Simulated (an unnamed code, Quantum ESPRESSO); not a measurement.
## H4C (I-43m): third-order response

Which lines does H4C (I-43m) show in Raman and infrared spectra?

Program: Quantum ESPRESSO 8.0 development, patched. Level of theory: DFT LDA, scalar-relativistic, plane waves, PseudoDojo norm-conserving pseudopotentials. Results are calculated unless marked as measured.

This is a report of a sequence of runs, with most program output left out.

## Step 1: The structure

Symmetry: I-43m, No. 217, cubic system. The conventional cell has a = 4.958 Å, b = 4.958 Å, c = 4.958 Å, α = 90.00°, β = 90.00°, γ = 90.00°. Nearest to H lie 1 C at 1.09 Å. C has 4 H at 1.09 Å nearest. Farther neighbours are not listed.

## Step 2: A first look

Before anything dear is run, a loose run with smearing shows whether this is a metal and how far the cell is from rest.

probe.in reads:

```
&control
   calculation = 'scf'
   prefix = 'x'
   outdir = './tmp'
   pseudo_dir = './pseudo'
   tprnfor = .true.
   tstress = .true.
   verbosity = 'high'
/
&system
   ibrav = 0
   nat = 5
   ntyp = 2
   ecutwfc = 74.0
   occupations = 'smearing'
   smearing = 'gaussian'
   degauss = 0.01
/
&electrons
   conv_thr = 1.0d-07
   mixing_beta = 0.7
   electron_maxstep = 100
/
ATOMIC_SPECIES
 H       1.0080  H.upf
 C      12.0110  C.upf
CELL_PARAMETERS angstrom
     2.478924680    2.478924680    2.478924680
    -2.478924680    2.478924680    2.478924680
    -2.478924680   -2.478924680    2.478924680
ATOMIC_POSITIONS crystal
 H      0.000000000   0.000000000   0.253687130
 H      0.000000000   0.746312870   0.000000000
 H      0.746312870   0.253687130   0.746312870
 H      0.253687130   0.000000000   0.000000000
 C      0.000000000   0.000000000   0.000000000
K_POINTS automatic
 6 6 6 0 0 0
```

On the command line:

```
$ OMP_NUM_THREADS=1 mpirun -n 4 pw.x -nk 4 -in probe.in > probe.out
```

This step gave:

| Item | Value |
| --- | --- |
| volume per atom | 12.19 Å³ |
| pressure | 0.4900 GPa |
| gap on the k-mesh | 7.292 eV |

A gap of 7.3 eV opens on this mesh, so the crystal is taken as an insulator; the start stands at 0.49 GPa.

## Step 3: Relaxing the cell and atoms

Frequencies change by per cents with a per cent of volume, so the structure is first brought to rest at this level of theory.

relax.in, as its differences from probe.in of step 2:

```diff
@@ -1,3 +1,3 @@
 &control
-   calculation = 'scf'
+   calculation = 'vc-relax'
    prefix = 'x'
@@ -7,3 +7,5 @@
    tstress = .true.
-   verbosity = 'high'
+   forc_conv_thr = 2.0d-05
+   etot_conv_thr = 1.0d-07
+   nstep = 40
 /
@@ -14,10 +16,14 @@
    ecutwfc = 74.0
-   occupations = 'smearing'
-   smearing = 'gaussian'
-   degauss = 0.01
+   occupations = 'fixed'
+   nbnd = 6
 /
 &electrons
-   conv_thr = 1.0d-07
+   conv_thr = 1.0d-11
    mixing_beta = 0.7
    electron_maxstep = 100
+/
+&ions
+/
+&cell
+   press_conv_thr = 0.2
 /
```

On the command line:

```
$ OMP_NUM_THREADS=1 mpirun -n 4 pw.x -nk 4 -in relax.in > relax.out
```

The steps of the relaxation:

| step | energy less that of the first step (eV) | largest force (eV/Å) | pressure (GPa) | volume (Å³) |
| --- | --- | --- | --- | --- |
| 1 | 0.0000 | 0.3324 | 0.48 | 60.93 |
| 2 | -0.0056 | 0.0791 | -0.49 | 61.08 |
| 3 | -0.0068 | 0.0258 | -0.70 | 60.91 |
| 4 | -0.0086 | 0.0154 | -0.86 | 60.56 |
| 5 | -0.0110 | 0.0509 | -1.01 | 60.05 |
| 6 | -0.0146 | 0.0864 | -1.16 | 59.28 |
| 7 | -0.0199 | 0.1239 | -1.33 | 58.14 |
| 8 | -0.0278 | 0.1629 | -1.52 | 56.45 |
| 9 | -0.0398 | 0.1997 | -1.73 | 53.98 |
| 10 | -0.0581 | 0.2218 | -1.90 | 50.42 |
| 11 | -0.0846 | 0.1918 | -1.76 | 45.38 |
| 12 | -0.1080 | 0.0153 | -0.12 | 38.46 |
| 13 | -0.1080 | 0.0023 | 0.02 | 38.14 |
| 14 | -0.1080 | 0.0075 | -0.04 | 38.29 |
| 15 | -0.1080 | 0.0051 | -0.02 | 38.28 |
| 16 | -0.1080 | 0.0017 | 0.00 | 38.28 |
| 17 | -0.1080 | 0.0004 | 0.01 | 38.28 |
| 18 | -0.1032 | 0.0014 | -0.19 | 38.28 |

| cell as run | before | after | change |
| --- | --- | --- | --- |
| a (Å) | 4.294 | 3.677 | -14.4 % |
| b (Å) | 4.294 | 3.677 | -14.4 % |
| c (Å) | 4.294 | 3.677 | -14.4 % |
| volume (Å³/atom) | 12.19 | 7.66 | -37.2 % |

The atoms that moved most (Å, as changes of fractional coordinates times the final cell):

| atom | dx | dy | dz | length |
| --- | --- | --- | --- | --- |
| H1 | -0.097 | -0.097 | 0.097 | 0.167 |
| H2 | 0.097 | -0.097 | -0.097 | 0.167 |
| H3 | -0.097 | 0.097 | -0.097 | 0.167 |
| H4 | 0.097 | 0.097 | 0.097 | 0.167 |

Final coordinates:

```cif
data_structure
_symmetry_space_group_name_H-M 'P 1'
_symmetry_Int_Tables_number 1
_cell_length_a 3.6773
_cell_length_b 3.6773
_cell_length_c 3.6773
_cell_angle_alpha 70.529
_cell_angle_beta 109.471
_cell_angle_gamma 70.529
_cell_volume 38.28
loop_
_atom_site_label
_atom_site_type_symbol
_atom_site_fract_x
_atom_site_fract_y
_atom_site_fract_z
_atom_site_occupancy
H1 H 0.00000 0.00000 0.29916 1
H2 H 0.00000 0.70084 0.00000 1
H3 H 0.70084 0.29916 0.70084 1
H4 H 0.29916 0.00000 0.00000 1
C5 C 0.00000 0.00000 0.00000 1
```

The last row of the table of steps is pw.x's closing run on a basis chosen anew for the final cell, so its energy can jump.

Read from the output:

```
volume per atom   : 7.656 Å³
pressure          : -0.1880 GPa
gap on the k-mesh : 7.597 eV
```

The volume changes by -37.2 % from the cell with which this run began.

## Step 4: Relaxation

A variable-cell run keeps the plane waves of its start, so its end shows a stress on a fresh basis; a second run from that cell removes it.

relax.in reads:

```
&control
   calculation = 'vc-relax'
   prefix = 'x'
   outdir = './tmp'
   pseudo_dir = './pseudo'
   tprnfor = .true.
   tstress = .true.
   forc_conv_thr = 2.0d-05
   etot_conv_thr = 1.0d-07
   nstep = 40
/
&system
   ibrav = 0
   nat = 5
   ntyp = 2
   ecutwfc = 74.0
   occupations = 'fixed'
   nbnd = 6
/
&electrons
   conv_thr = 1.0d-11
   mixing_beta = 0.7
   electron_maxstep = 100
/
&ions
/
&cell
   press_conv_thr = 0.2
/
ATOMIC_SPECIES
 H       1.0080  H.upf
 C      12.0110  C.upf
CELL_PARAMETERS angstrom
     2.123082837    2.123082837    2.123082837
    -2.123082837    2.123082837    2.123082837
    -2.123082837   -2.123082837    2.123082837
ATOMIC_POSITIONS crystal
 H      0.000000000   0.000000000   0.299156220
 H      0.000000000   0.700843780   0.000000000
 H      0.700843780   0.299156220   0.700843780
 H      0.299156220   0.000000000   0.000000000
 C      0.000000000   0.000000000   0.000000000
K_POINTS automatic
 6 6 6 0 0 0
```

The steps of the relaxation:

| step | energy less that of the first step (eV) | largest force (eV/Å) | pressure (GPa) | volume (Å³) |
| --- | --- | --- | --- | --- |
| 1 | 0.0000 | 0.0014 | -0.19 | 38.28 |
| 2 | 0.0000 | 0.0114 | -0.12 | 38.24 |
| 3 | -0.0001 | 0.0181 | -0.06 | 38.19 |
| 4 | -0.0002 | 0.0230 | -0.01 | 38.10 |
| 5 | -0.0003 | 0.0255 | 0.04 | 37.98 |
| 6 | -0.0004 | 0.0238 | 0.08 | 37.80 |
| 7 | -0.0004 | 0.0132 | 0.08 | 37.54 |
| 8 | -0.0005 | 0.0068 | 0.05 | 37.53 |
| 9 | -0.0005 | 0.0001 | 0.00 | 37.54 |
| 10 | -0.0005 | 0.0001 | 0.00 | 37.54 |
| 11 | 0.0004 | 0.0003 | -0.03 | 37.54 |

| conventional cell, symmetrised | before | after | change |
| --- | --- | --- | --- |
| a (Å) | 4.246 | 4.219 | -0.6 % |
| b (Å) | 4.246 | 4.219 | -0.6 % |
| c (Å) | 4.246 | 4.219 | -0.6 % |
| volume (Å³/atom) | 7.66 | 7.51 | -1.9 % |

The last row of the table of steps is pw.x's closing run on a basis chosen anew for the final cell, so its energy can jump.

Numbers from this step:

- volume per atom: 7.509 Å³
- pressure: -0.03 GPa
- gap on the k-mesh: 7.633 eV

The volume changes by -1.9 % from the cell with which this run began.

## Step 5: Ground state

Perturbation theory inherits every error of the wavefunctions, so the threshold is set near the limit of the arithmetic. With a gap, occupations are fixed, which also allows the response to an electric field.

scf.in reads:

```
&control
   calculation = 'scf'
   prefix = 'x'
   outdir = './tmp'
   pseudo_dir = './pseudo'
   tprnfor = .true.
   tstress = .true.
/
&system
   ibrav = 0
   nat = 5
   ntyp = 2
   ecutwfc = 74.0
   occupations = 'fixed'
   nbnd = 6
/
&electrons
   conv_thr = 1.0d-12
   mixing_beta = 0.7
   electron_maxstep = 100
/
ATOMIC_SPECIES
 H       1.0080  H.upf
 C      12.0110  C.upf
CELL_PARAMETERS angstrom
     2.109415809    2.109415809    2.109415809
    -2.109415809    2.109415809    2.109415809
    -2.109415809   -2.109415809    2.109415809
ATOMIC_POSITIONS crystal
 H      0.000000000   0.000000000   0.301069617
 H      0.000000000   0.698930383   0.000000000
 H      0.698930383   0.301069617   0.698930383
 H      0.301069617   0.000000000   0.000000000
 C      0.000000000   0.000000000   0.000000000
K_POINTS automatic
 8 8 8 0 0 0
```

On the command line:

```
$ OMP_NUM_THREADS=1 mpirun -n 4 pw.x -nk 4 -in scf.in > scf.out
```

Numbers from this step:

```
pressure : -0.031 GPa
```

The cell stands at -0.031 GPa, close enough for phonons.

## Step 6: Zone-centre response

At q = 0 one unit cell holds all displacements; symmetry groups them into irreducible representations that are solved one by one. The response to a field gives ε∞ and the Born charges, which polar modes need. Third-order response adds the Raman tensors.

ph.in reads:

```
phonons
&inputph
   prefix = 'x'
   outdir = './tmp'
   fildyn = 'g.dyn'
   tr2_ph = 1.0d-18
   epsil = .true.
   lraman = .true.
   elop = .true.
/
0.000000000000 0.000000000000 0.000000000000
```

On the command line:

```
$ OMP_NUM_THREADS=1 mpirun -n 4 ph.x -nk 4 -in ph.in > ph.out
```

This step gave:

| Quantity | Value |
| --- | --- |
| miss of the charge sum rule | 2.30e-4 e |
| largest acoustic frequency at the zone centre before the sum rule | -1.64 cm⁻¹ |
| highest optical zone-centre mode (no LO-TO term) | 3056 cm⁻¹ |
| lowest optical zone-centre mode | 218.6 cm⁻¹ |
| mean high-frequency dielectric constant | 2.232 |
| largest Born charge in size (third of the trace) | 0.2816 e |

Born charge (rows field, columns displacement), before the sum rule (e), principal values of the symmetric part by kind of site:

| atom | atoms with these values | low | middle | high | mean |
| --- | --- | --- | --- | --- | --- |
| H1 | 4 | 0.0024 | 0.1044 | 0.1044 | 0.0704 |
| C5 | 1 | -0.2816 | -0.2816 | -0.2816 | -0.2816 |

In full for C5:

```
-0.2816  0.0000  0.0000
 0.0000 -0.2816  0.0000
 0.0000  0.0000 -0.2816
```

High-frequency dielectric tensor:

```
2.23 0.00 0.00
0.00 2.23 0.00
0.00 0.00 2.23
```

The acoustic modes at Γ come out as far as 1.6 cm⁻¹ from zero, where they should vanish, a small numerical error; the Born charges miss their sum rule by 2.3e-4 e, which is good.

## Step 7: Modes with the sum rule

A rigid shift of the crystal must cost nothing, but grids and finite bases break this; the acoustic sum rule is imposed before the matrix is diagonalised again. With Born charges the intensities follow, and the static dielectric tensor.

dynmat.in reads:

```
&input
   fildyn = 'g.dyn'
   asr = 'crystal'
   fileig = 'dynmat.eig'
   lperm = .true.
/
```

On the command line:

```
$ dynmat.x -in dynmat.in > dynmat.out
```

Read from the output:

| Quantity | Value |
| --- | --- |
| mean static dielectric constant | 2.262 |

Unit eigenvectors of the mass-weighted matrix after the sum rule; no LO-TO term. The modes at Γ (shares of kinetic energy by element, %):

| mode | frequency (cm⁻¹) | symmetry | H % | C % |
| --- | --- | --- | --- | --- |
| 1 | 0.0 | acoustic | 25 | 75 |
| 2 | 0.0 | acoustic | 25 | 75 |
| 3 | 0.0 | acoustic | 25 | 75 |
| 4 | 218.6 | T1 | 100 | 0 |
| 5 | 218.6 | T1 | 100 | 0 |
| 6 | 218.6 | T1 | 100 | 0 |
| 7 | 1236.8 | T2 | 84 | 16 |
| 8 | 1236.8 | T2 | 84 | 16 |
| 9 | 1236.8 | T2 | 84 | 16 |
| 10 | 1434.2 | E | 100 | 0 |
| 11 | 1434.2 | E | 100 | 0 |
| 12 | 2910.7 | A1 | 100 | 0 |
| 13 | 3056.5 | T2 | 91 | 9 |
| 14 | 3056.5 | T2 | 91 | 9 |
| 15 | 3056.5 | T2 | 91 | 9 |

Displacements in mode 6 (218.6 cm⁻¹), the largest set to 1:
```
H1   1.00 -0.72  0.28
H2   0.41  0.72 -0.31
H3  -1.00 -0.69  0.31
H4  -0.41  0.69 -0.28
C5   0.00  0.00  0.00
```

Displacements in mode 14 (3056.5 cm⁻¹), the largest set to 1:
```
H1   1.00  1.00 -0.93
H2   1.00 -1.00 -0.93
H3  -1.00  1.00 -0.93
H4  -1.00 -1.00 -0.93
C5   0.00  0.00  0.31
```

Degenerate modes summed, no LO-TO term. Lines of the infrared spectrum (strongest = 100):

| position (cm⁻¹) | lines merged | label | IR intensity, relative |
| --- | --- | --- | --- |
| 219 | 3 | T1 | 0.0 |
| 1237 | 3 | T2 | 100 |
| 1434 | 2 | E | 0.0 |
| 2911 | 1 | A1 | 0.0 |
| 3056 | 3 | T2 | 1.3 |

Degenerate modes summed. Lines of the Raman spectrum (strongest = 100):

| position (cm⁻¹) | lines merged | label | Raman activity, relative |
| --- | --- | --- | --- |
| 219 | 3 | T1 | 0.0 |
| 1237 | 3 | T2 | 0.2 |
| 1434 | 2 | E | 1.1 |
| 2911 | 1 | A1 | 100 |
| 3056 | 3 | T2 | 73 |

Static dielectric tensor (ions relaxed, fixed cell):

```
2.26 0.00 0.00
0.00 2.26 0.00
0.00 0.00 2.26
```

The rule moves no optical mode by more than 0.1 cm⁻¹.

## Step 8: Sum rules set otherwise: a sum rule for molecules or wires on a crystal

This rule also removes rotations, which suits molecules and not a crystal; it is tried to see the harm.

dynmat.in reads:

```
&input
   fildyn = 'g.dyn'
   asr = 'zero-dim'
   fileig = 'dynmat.eig'
   lperm = .true.
/
```

On the command line:

```
$ dynmat.x -in dynmat.in > dynmat.out
```

The run ended normally, but on settings that are not sound.

The fault: a sum rule for molecules or wires on a crystal; 3 optical modes are projected out to zero frequency, as if they were rotations.

For a crystal the rule has to be 'simple' or 'crystal'.

Zone-centre frequencies as printed; negative means imaginary. Modes:

| mode | frequency (cm⁻¹) |
| --- | --- |
| 1 | 0 |
| 2 | 0 |
| 3 | 0 |
| 4 | 0 |
| 5 | 0 |
| 6 | 0 |
| 7 | 1237 |
| 8 | 1237 |
| 9 | 1237 |
| 10 | 1434 |
| 11 | 1434 |
| 12 | 2911 |
| 13 | 3056 |
| 14 | 3056 |
| 15 | 3056 |

## Step 9: Sum rules set otherwise (asr no)

Without the rule the raw error of the acoustic modes shows.

dynmat.in reads:

```
&input
   fildyn = 'g.dyn'
   asr = 'no'
   fileig = 'dynmat.eig'
   lperm = .true.
/
```

On the command line:

```
$ dynmat.x -in dynmat.in > dynmat.out
```

Zone-centre frequencies as printed; negative means imaginary. Modes:

| mode | frequency (cm⁻¹) |
| --- | --- |
| 1 | -1.64 |
| 2 | -1.64 |
| 3 | -1.64 |
| 4 | 218.6 |
| 5 | 218.6 |
| 6 | 218.6 |
| 7 | 1237 |
| 8 | 1237 |
| 9 | 1237 |
| 10 | 1434 |
| 11 | 1434 |
| 12 | 2911 |
| 13 | 3056 |
| 14 | 3056 |
| 15 | 3056 |

Against the first rule no mode moves by more than 1.7 cm⁻¹.

## Step 10: Modes along a direction of q (1 0 0)

A longitudinal polar mode sets up a macroscopic field that stiffens it; the term hangs on the direction from which q goes to zero.

dynmat.in reads:

```
&input
   fildyn = 'g.dyn'
   asr = 'crystal'
   fileig = 'dynmat.eig'
   q(1) = 1.0
   q(2) = 0.0
   q(3) = 0.0
/
```

On the command line:

```
$ dynmat.x -in dynmat.in > dynmat.out
```

Numbers from this step:

* highest mode moved by the LO-TO term: 1245 cm⁻¹

Zone-centre frequencies as printed; negative means imaginary. Modes:

| mode | frequency (cm⁻¹) |
| --- | --- |
| 1 | 0 |
| 2 | 0 |
| 3 | 0 |
| 4 | 218.6 |
| 5 | 218.6 |
| 6 | 218.6 |
| 7 | 1237 |
| 8 | 1237 |
| 9 | 1245 |
| 10 | 1434 |
| 11 | 1434 |
| 12 | 2911 |
| 13 | 3056 |
| 14 | 3056 |
| 15 | 3056 |

The field moves one mode, from 1237 to 1245 cm⁻¹; the others stay.

## Step 11: The same in the unnamed code

A second program on the same cell, potentials, cutoff and meshes tests the implementation of the phonon response, not its convergence. Its field response is summed in its own way. Its k mesh is centred on Γ.

This step: DFT LDA, scalar-relativistic, plane waves, PseudoDojo norm-conserving pseudopotentials (unnamed code).

input.yaml reads:

```yaml
crystal:
  lattice:
    - [2.109415809, 2.109415809, 2.109415809]
    - [-2.109415809, 2.109415809, 2.109415809]
    - [-2.109415809, -2.109415809, 2.109415809]
  atoms:
    - { symbol: H, position: [0.0, 0.0, 0.3010696174] }
    - { symbol: H, position: [0.0, 0.6989303826, 0.0] }
    - { symbol: H, position: [0.6989303826, 0.3010696174, 0.6989303826] }
    - { symbol: H, position: [0.3010696174, 0.0, 0.0] }
    - { symbol: C, position: [0.0, 0.0, 0.0] }
kpoints:
  mp_grid: { grid: [8, 8, 8] }
hamiltonian:
  xc: lda
  pseudopotentials: { kind: nc, accuracy: standard }
scf:
  occupations: { method: fixed }
output:
  eigenvalues: true
basis:
  ecutwfc: 1006.821
phonons:
  method: dfpt
  dielectric: true
  rigid_motions: translations
  raman: true
```

On the command line:

```
$ dft run input.yaml --threads 4 --pin off --max-ram 8192MiB --backend cpu --events-out ev --progress --plain --runs-dir out
```

It took 34 s on 4 threads; peak memory 0.91 GiB; 2.2 min of CPU time.

Numbers from this step:

| Item | Value |
| --- | --- |
| sum-rule residual before enforcement | 2.75e-5 eV/Å² |
| miss of the charge sum rule | 2.56e-5 e |
| lowest optical zone-centre mode | 218.7 cm⁻¹ |
| largest Born charge in size (third of the trace) | 0.2818 e |

Transverse modes. Infrared lines, with heights relative to the strongest:

| position (cm⁻¹) | label | IR intensity ((D/Å)²/amu), degenerate modes summed, relative |
| --- | --- | --- |
| 219 | T1 | 0.0 |
| 1237 | T2 | 100 |
| 1434 | E | 0.0 |
| 2911 | A1 | 0.0 |
| 3056 | T2 | 1.4 |

Activity x (w_L - w)^4 (n + 1)/w, 532 nm, 300 K. Lines of the Raman spectrum (strongest = 100):

| position (cm⁻¹) | label | Stokes intensity, strongest 100 |
| --- | --- | --- |
| 219 | T1 | 0.0 |
| 1237 | T2 | 0.8 |
| 1434 | E | 3.1 |
| 2911 | A1 | 100 |
| 3056 | T2 | 67 |

## Step 12: The two compared: QE PseudoDojo and the unnamed code, PseudoDojo

Numbers from this step:

```
root-mean-square difference : 0.04 cm⁻¹
largest difference          : 0.07 cm⁻¹
```

The two runs side by side. Further quantities:

| quantity | QE PseudoDojo | unnamed code, PseudoDojo |
| --- | --- | --- |
| mean ε∞ | 2.232 | 2.232 |
| largest Born charge in size (e; the first before, the second after the charge sum rule) | 0.282 | 0.282 |
| summed IR intensity ((D/Å)²/amu) | 2.452 | 2.454 |
| summed Raman activity (Å⁴/amu) | 1538 | 1539 |

At the zone centre the largest difference (acoustic modes at Γ apart) is 0.002 % of the highest mode.

## Step 13: What came out

- space group after relaxation: I-43m
- volume per atom: 7.51 Å³
- gap on the k-mesh: 7.63 eV
- highest optical zone-centre mode (no LO-TO term): 3056 cm⁻¹
- lowest optical zone-centre mode: 218.6 cm⁻¹
- highest mode moved by the LO-TO term: 1245 cm⁻¹
- mean high-frequency dielectric constant: 2.23
- largest Born charge in size (third of the trace): 0.282 e
- mean static dielectric constant: 2.26
- imaginary optical modes at the zone centre (no q mesh in this session): none
- largest difference from the unnamed code, PseudoDojo: 0.07 cm⁻¹

**Reading.** The largest Raman activity of H4C (I-43m) lies at 2911 cm⁻¹ and the strongest infrared line at 1237 cm⁻¹ (transverse modes). At the LDA level the optical modes of H4C (I-43m) at the zone centre (no LO-TO term) run from 219 to 3056 cm⁻¹. Along the directions run, the highest mode that the macroscopic field moves lies at 1245 cm⁻¹. Lattice motion raises the mean dielectric constant from 2.232 to 2.262. Of the 12 optical modes, 3 are silent, 6 are both infrared and Raman active and 3 are Raman active alone. QE PseudoDojo and the unnamed code, PseudoDojo agree to 0.07 cm⁻¹ (0.002 % of the highest mode compared) on all solved modes but the acoustic ones at Γ, without the LO-TO term. These are harmonic frequencies at zero temperature: anharmonic shifts and linewidths and thermal expansion are left out. The relaxation ran at 74 Ry, under the 82 Ry recommended for these files; the stress of so short a basis can leave the cell about one per cent too small. The unnamed code warns that the cutoff lies 10 % under the one recommended for these files; agreement at one cutoff is not convergence. The build is a development version in which the Raman tensors of release 7.5 are mended; dynmat.x leaves out the electro-optic term of LO lines. The structure comes from a database and need not be the phase that is stable at ambient conditions.

[Host names and launcher messages were left out of these logs when they were recorded.]

[Logs are printed without paths, hosts, clocks, repeated set-up lines and the standing remarks that a program may print on its own settings, such as how far it seeks lower states.]

[Hosts, paths, dates, database ids (printed as entryN), source tags and the programs' standing remarks are cut or masked in the printed files.]
